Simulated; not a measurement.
**VPbO3 (Pm-3m): phonons and vibrational spectra**

Aim: the vibrations of VPbO3 (Pm-3m), their spectra, and whether the structure is stable.

Method: DFT PBEsol, scalar-relativistic, plane waves, PAW; PAW set soft_1.

Most raw output is cut from this account.

## Step 1: Starting point

The structure is cubic, space group Pm-3m (No. 221). Conventional cell: a = 3.933 Å, b = 3.933 Å, c = 3.933 Å, α = 90.00°, β = 90.00°, γ = 90.00°. V has 6 O at 1.97 Å nearest. Nearest to Pb lie 12 O at 2.78 Å. Nearest to O lie 2 V at 1.97 Å and 4 Pb at 2.78 Å. Farther neighbours and most contacts between anions are not listed.

## Step 2: Coarse relaxation

The start is far from rest, so a relaxation with loose tolerances brings it close first.

Contents of input.yaml:

```yaml
crystal:
  lattice:
    - [3.932572, 3.932572, 0.0]
    - [3.932572, 0.0, 3.932572]
    - [3.932572, 0.0, -3.932572]
  atoms:
    - { symbol: V, position: [0.5, 0.25, 0.75] }
    - { symbol: V, position: [0.5, 0.75, 0.25] }
    - { symbol: Pb, position: [0.0, 0.0, 0.0] }
    - { symbol: Pb, position: [0.0, 0.5, 0.5] }
    - { symbol: O, position: [0.5, 0.0, 0.5] }
    - { symbol: O, position: [0.5, 0.5, 0.0] }
    - { symbol: O, position: [0.5, 0.0, 0.0] }
    - { symbol: O, position: [0.5, 0.5, 0.5] }
    - { symbol: O, position: [0.0, 0.5, 0.0] }
    - { symbol: O, position: [0.0, 0.0, 0.5] }
kpoints:
  mp_grid: { grid: [6, 6, 6] }
hamiltonian:
  xc: pbesol
  pseudopotentials: { kind: paw, paw: { folder: soft_1 }, xc_functional: pbe }
scf:
  occupations: { method: gaussian, width: 0.1 }
output:
  forces: true
  stress: true
  eigenvalues: true
relax:
  adjacent_minimum: "off"
  f_tol: 0.05
  max_steps: 80
  cell: { stress_tol: 0.5 }
```

Run with:

```
$ dft run input.yaml --threads 4 --pin off --max-ram 10240MiB --backend cpu --events-out ev --progress --plain --runs-dir out
```

Elapsed: 8.2 s, on 4 threads of Arm Neoverse V2, shared host; peak memory 0.53 GiB.

The steps of the relaxation:

| step | energy less that of the first step (eV) | largest force component (eV/Å) | pressure (GPa) | volume (Å³) |
| --- | --- | --- | --- | --- |
| 1 | 0.0000 | 0.0000 | -11.78 | 121.64 |
| 2 | -0.3247 | 0.0000 | -0.46 | 114.14 |
| 3* | -0.3079 | 0.0000 | -0.71 | 114.14 |
| 4 | -0.3101 | 0.0000 | 0.08 | 113.70 |
| 5* | -0.3091 | 0.0000 | 0.07 | 113.70 |

Relaxation steps marked * repeat the geometry before them on a plane-wave basis chosen anew for their cell, so energy and pressure can jump there.

The run keeps the 96 symmetry operations that it works with, so distortions that break them were not tested.

| cell as run | before | after | change |
| --- | --- | --- | --- |
| a (Å) | 5.561 | 5.438 | -2.2 % |
| b (Å) | 5.561 | 5.438 | -2.2 % |
| c (Å) | 5.561 | 5.438 | -2.2 % |
| volume (Å³/atom) | 12.16 | 11.37 | -6.5 % |

Numbers from this step:

| Quantity | Value |
| --- | --- |
| pressure | 0.07282 GPa |
| volume per atom | 11.37 Å³ |
| gap on the k-mesh | 0 eV |

In this step the volume went from 12.16 to 11.37 Å³/atom.

## Step 3: Bringing the structure to rest

Harmonic phonons are second derivatives at a point where the forces vanish, and they are wanted at zero stress, so atoms and cell are relaxed first.

input.yaml, the sections that differ from step 2:

```yaml
crystal:
  lattice:
    - [3.8451427355, 3.8451427355, 0.0]
    - [3.8451427355, 0.0, 3.8451427355]
    - [3.8451427355, 0.0, -3.8451427355]
  atoms:
    - { symbol: V, position: [0.5, 0.25, 0.75] }
    - { symbol: V, position: [0.5, 0.75, 0.25] }
    - { symbol: Pb, position: [0.0, 0.0, 0.0] }
    - { symbol: Pb, position: [0.0, 0.5, 0.5] }
    - { symbol: O, position: [0.5, 0.0, 0.5] }
    - { symbol: O, position: [0.5, 0.5, 0.0] }
    - { symbol: O, position: [0.5, 0.0, 0.0] }
    - { symbol: O, position: [0.5, 0.5, 0.5] }
    - { symbol: O, position: [0.0, 0.5, 0.0] }
    - { symbol: O, position: [0.0, 0.0, 0.5] }
kpoints:
  mp_grid: { grid: [10, 10, 10] }
relax:
  adjacent_minimum: "off"
  f_tol: 0.005
  max_steps: 80
  cell: { stress_tol: 0.05 }
# hamiltonian, scf, output: as in step 2
```

Run time: 12 s. Hardware: 4 threads; peak memory 0.63 GiB; 48 s of CPU time.

Little changed from the start: no atom moved by 0.005 Å and no cell edge by 0.1 %.

This step gave:

```yaml
pressure: 0.008437 GPa
```

In this step the volume went from 11.37 to 11.37 Å³/atom.

## Step 4: Tight relaxation

Phonons need a cell at rest on their own settings, so the relaxation is repeated with tight tolerances on forces and stress on the k mesh and occupations of the first response run.

input.yaml: that of step 3 with these lines changed.

```diff
@@ -2,5 +2,5 @@
   lattice:
-    - [3.8451427355, 3.8451427355, 0.0]
-    - [3.8451427355, 0.0, 3.8451427355]
-    - [3.8451427355, 0.0, -3.8451427355]
+    - [3.8455701293, 3.8455701293, 0.0]
+    - [3.8455701293, 0.0, 3.8455701293]
+    - [3.8455701293, 0.0, -3.8455701293]
   atoms:
@@ -17,3 +17,3 @@
 kpoints:
-  mp_grid: { grid: [10, 10, 10] }
+  mp_grid: { grid: [12, 12, 12] }
 hamiltonian:
@@ -22,3 +22,3 @@
 scf:
-  occupations: { method: gaussian, width: 0.1 }
+  occupations: { method: methfessel_paxton, width: 0.2 }
 output:
@@ -29,4 +29,4 @@
   adjacent_minimum: "off"
-  f_tol: 0.005
-  max_steps: 80
-  cell: { stress_tol: 0.05 }
+  f_tol: 0.001
+  max_steps: 60
+  cell: { stress_tol: 0.01 }
```

Run time: 18 s. Hardware: 4 threads; peak memory 0.71 GiB.

Little changed from the start: no atom moved by 0.005 Å and no cell edge by 0.1 %.

This step gave:

| Property | Result |
| --- | --- |
| pressure | -0.002031 GPa |

The forces vanish by symmetry and the pressure is -0.002 GPa, within the tolerances set. The cell now holds 11.37 Å³/atom.

## Step 5: Modes at Γ

The zone centre is the only wavevector solved here; it holds the modes that light can see, as far as symmetry allows. No field response is asked, since the mesh shows no gap.

input.yaml, the sections that differ from step 4:

```yaml
crystal:
  lattice:
    - [3.8454620824, 3.8454620824, 0.0]
    - [3.8454620824, 0.0, 3.8454620824]
    - [3.8454620824, 0.0, -3.8454620824]
  atoms:
    - { symbol: V, position: [0.5, 0.25, 0.75] }
    - { symbol: V, position: [0.5, 0.75, 0.25] }
    - { symbol: Pb, position: [0.0, 0.0, 0.0] }
    - { symbol: Pb, position: [0.0, 0.5, 0.5] }
    - { symbol: O, position: [0.5, 0.0, 0.5] }
    - { symbol: O, position: [0.5, 0.5, 0.0] }
    - { symbol: O, position: [0.5, 0.0, 0.0] }
    - { symbol: O, position: [0.5, 0.5, 0.5] }
    - { symbol: O, position: [0.0, 0.5, 0.0] }
    - { symbol: O, position: [0.0, 0.0, 0.5] }
output:
  eigenvalues: true
phonons:
  method: dfpt
# kpoints, hamiltonian, scf: as in step 4
# relax: removed
```

Run time: 14 min. Hardware: 4 threads; peak memory 7.7 GiB; 55 min of CPU time.

This step gave:

```
sum-rule residual before enforcement                    : 8.12e-5 eV/Å²
highest optical mode at the zone centre (no LO-TO term) : 707.7 cm⁻¹
lowest optical zone-centre mode                         : 72.94 cm⁻¹
```

Patterns of degenerate modes are one choice out of their space. The modes at Γ (shares of kinetic energy by element, %):

| mode | frequency (cm⁻¹) | V % | Pb % | O % |
| --- | --- | --- | --- | --- |
| 1 | 0.0 | 17 | 68 | 16 |
| 2 | 0.0 | 17 | 68 | 16 |
| 3 | 0.0 | 17 | 68 | 16 |
| 4 | 72.9 | 0 | 100 | 0 |
| 5 | 72.9 | 0 | 100 | 0 |
| 6 | 72.9 | 0 | 100 | 0 |
| 7 | 78.1 | 25 | 32 | 43 |
| 8 | 78.1 | 25 | 32 | 43 |
| 9 | 78.1 | 25 | 32 | 43 |
| 10 | 107.1 | 0 | 0 | 100 |
| 11 | 107.1 | 0 | 0 | 100 |
| 12 | 107.1 | 0 | 0 | 100 |
| 13 | 326.0 | 0 | 0 | 100 |
| 14 | 326.0 | 0 | 0 | 100 |
| 15 | 326.0 | 0 | 0 | 100 |
| 16 | 328.0 | 58 | 0 | 42 |
| 17 | 328.0 | 58 | 0 | 42 |
| 18 | 328.0 | 58 | 0 | 42 |
| 19 | 361.5 | 100 | 0 | 0 |
| 20 | 361.5 | 100 | 0 | 0 |
| 21 | 361.5 | 100 | 0 | 0 |
| 22 | 410.4 | 0 | 0 | 100 |
| 23 | 410.4 | 0 | 0 | 100 |
| 24 | 410.4 | 0 | 0 | 100 |
| 25 | 511.0 | 0 | 0 | 100 |
| 26 | 511.0 | 0 | 0 | 100 |
| 27 | 511.0 | 0 | 0 | 100 |
| 28 | 546.4 | 0 | 0 | 100 |
| 29 | 546.4 | 0 | 0 | 100 |
| 30 | 707.7 | 0 | 0 | 100 |

Displacements in mode 6 (72.9 cm⁻¹), the largest set to 1:
```
V1   0.00  0.00  0.00
V2   0.00  0.00  0.00
Pb3 -1.00 -0.10  0.63
Pb4  1.00  0.10 -0.63
O5   0.00 -0.06  0.01
O6   0.00  0.06 -0.01
O7   0.01  0.09  0.00
O8  -0.01 -0.09  0.00
O9  -0.06  0.00  0.09
O10  0.06  0.00 -0.09
```

Displacements in mode 26 (511.0 cm⁻¹), the largest set to 1:
```
V1   0.00 -0.03  0.00
V2   0.00 -0.03  0.00
Pb3  0.00  0.00  0.00
Pb4  0.00  0.00  0.00
O5   0.02 -0.43 -0.02
O6   0.02 -0.43 -0.02
O7  -0.01 -0.43  0.04
O8  -0.01 -0.43  0.04
O9  -0.01  1.00 -0.02
O10 -0.01  1.00 -0.02
```

Before it was imposed, the acoustic sum rule was missed by 8.1e-5 eV/Å². Small misses are needed for a sound result but don't prove that mesh and cutoff are converged. The lowest optical mode is real, 72.9 cm⁻¹.

## Step 6: Isotope substitution, element O, natural mass 15.999 amu

An isotope changes the mass and not the force constants, so no new electronic calculation is needed; the shifts show which modes move this element.

The same force constants with the mass of O changed from 15.999 to 17.999 u (phonopy, no LO-TO term). Both lists are sorted by frequency; levels can cross, so a row need not hold one and the same mode. Modes under 3 cm⁻¹ are left out. Isotope shifts, by row:

| q | rank | natural mass (cm⁻¹) | changed mass (cm⁻¹) |
| --- | --- | --- | --- |
| 0 0 0 | 4 | 72.94 | 72.94 |
| 0 0 0 | 5 | 72.94 | 72.94 |
| 0 0 0 | 6 | 72.94 | 72.94 |
| 0 0 0 | 7 | 78.12 | 76.14 |
| 0 0 0 | 8 | 78.12 | 76.14 |
| 0 0 0 | 9 | 78.12 | 76.14 |
| 0 0 0 | 10 | 107.1 | 101 |
| 0 0 0 | 11 | 107.1 | 101 |
| 0 0 0 | 12 | 107.1 | 101 |
| 0 0 0 | 13 | 326 | 307.3 |
| 0 0 0 | 14 | 326 | 307.3 |
| 0 0 0 | 15 | 326 | 307.3 |
| 0 0 0 | 16 | 328 | 320.4 |
| 0 0 0 | 17 | 328 | 320.4 |
| 0 0 0 | 18 | 328 | 320.4 |
| 0 0 0 | 19 | 361.5 | 361.5 |
| 0 0 0 | 20 | 361.5 | 361.5 |
| 0 0 0 | 21 | 361.5 | 361.5 |
| 0 0 0 | 22 | 410.4 | 387 |
| 0 0 0 | 23 | 410.4 | 387 |
| 0 0 0 | 24 | 410.4 | 387 |
| 0 0 0 | 25 | 511 | 481.9 |
| 0 0 0 | 26 | 511 | 481.9 |
| 0 0 0 | 27 | 511 | 481.9 |
| 0 0 0 | 28 | 546.4 | 515.2 |
| 0 0 0 | 29 | 546.4 | 515.2 |
| 0 0 0 | 30 | 707.7 | 667.2 |

A mode of this element alone would shift by -5.72 %. The highest zone-centre frequency without the field goes from 707.7 to 667.2 cm⁻¹ (-5.7 %). The product of the frequency ratios over all optical modes at Γ is 0.357; the product rule, (m/m′)^(3k/2) (M′/M)^(3/2) with k = 6 such atoms and M the mass of the cell, gives 0.357.

## Step 7: Isotope substitution, element Pb, natural mass 207.2 amu

The same for Pb, from 207.20 to 203.97 u.

The same force constants with the mass of Pb changed from 207.200 to 203.973 u (phonopy, no LO-TO term). Both lists are sorted by frequency; levels can cross, so a row need not hold one and the same mode. Modes under 3 cm⁻¹ are left out. Isotope shifts, by row:

| q | rank | natural mass (cm⁻¹) | changed mass (cm⁻¹) |
| --- | --- | --- | --- |
| 0 0 0 | 4 | 72.94 | 73.52 |
| 0 0 0 | 5 | 72.94 | 73.52 |
| 0 0 0 | 6 | 72.94 | 73.52 |
| 0 0 0 | 7 | 78.12 | 78.31 |
| 0 0 0 | 8 | 78.12 | 78.31 |
| 0 0 0 | 9 | 78.12 | 78.31 |
| 0 0 0 | 10 | 107.1 | 107.1 |
| 0 0 0 | 11 | 107.1 | 107.1 |
| 0 0 0 | 12 | 107.1 | 107.1 |
| 0 0 0 | 13 | 326 | 326 |
| 0 0 0 | 14 | 326 | 326 |
| 0 0 0 | 15 | 326 | 326 |
| 0 0 0 | 16 | 328 | 328.1 |
| 0 0 0 | 17 | 328 | 328.1 |
| 0 0 0 | 18 | 328 | 328.1 |
| 0 0 0 | 19 | 361.5 | 361.5 |
| 0 0 0 | 20 | 361.5 | 361.5 |
| 0 0 0 | 21 | 361.5 | 361.5 |
| 0 0 0 | 22 | 410.4 | 410.4 |
| 0 0 0 | 23 | 410.4 | 410.4 |
| 0 0 0 | 24 | 410.4 | 410.4 |
| 0 0 0 | 25 | 511 | 511 |
| 0 0 0 | 26 | 511 | 511 |
| 0 0 0 | 27 | 511 | 511 |
| 0 0 0 | 28 | 546.4 | 546.4 |
| 0 0 0 | 29 | 546.4 | 546.4 |
| 0 0 0 | 30 | 707.7 | 707.7 |

A mode of this element alone would shift by +0.79 %. The highest zone-centre frequency without the field goes from 707.7 to 707.7 cm⁻¹ (+0.0 %). The product of the frequency ratios over all optical modes at Γ is 1.032; the product rule, (m/m′)^(3k/2) (M′/M)^(3/2) with k = 2 such atoms and M the mass of the cell, gives 1.032.

## Step 8: Summary of results

```yaml
space_group_after_relaxation_within_0p01_a: Pm-3m
volume_per_atom: 11.4 Å³
electronic_character: no gap on this mesh
highest_optical_mode_at_the_zone_centre_no_lo_to_term: 708 cm⁻¹
lowest_optical_zone_centre_mode: 72.9 cm⁻¹
imaginary_modes_at_gamma_the_only_wavevector_solved: none
```

What this shows: No mode at the zone centre of the cell as run is imaginary. The optical modes at Γ span 73 to 708 cm⁻¹. No dispersion was computed. The highest mode in this list at Γ, 707.7 cm⁻¹, is mostly motion of O (100 % of the kinetic energy). The runs keep the cell of 10 atoms of a magnetic order that was tried, a multiple of the chemical cell, so that Γ here also holds zone-boundary modes of the chemical cell. Some magnetic starts kept moments in single points, but the one carried on lost them, and the others were not relaxed, so the runs shown are non-magnetic; if the real compound is magnetic, its cell and modes can differ much. With no gap, or one that is small against the smearing, the frequencies hang on the k mesh and the smearing, most of all near Kohn anomalies. The phonon runs are without spin polarisation, although V often carries a moment. Spin-orbit coupling is left out, which can matter for the heavy elements here. The PAW files were made for PBE and serve the other functionals too. These are harmonic frequencies at zero temperature: anharmonic shifts, linewidths and thermal expansion are left out.

[Logs are printed without paths, hosts, clocks, repeated set-up lines and the standing remarks that a program may print on its own settings, such as how far it seeks lower states.]

[Hosts, paths, dates, database ids (printed as entryN), source tags and the programs' standing remarks are cut or masked in the printed files.]
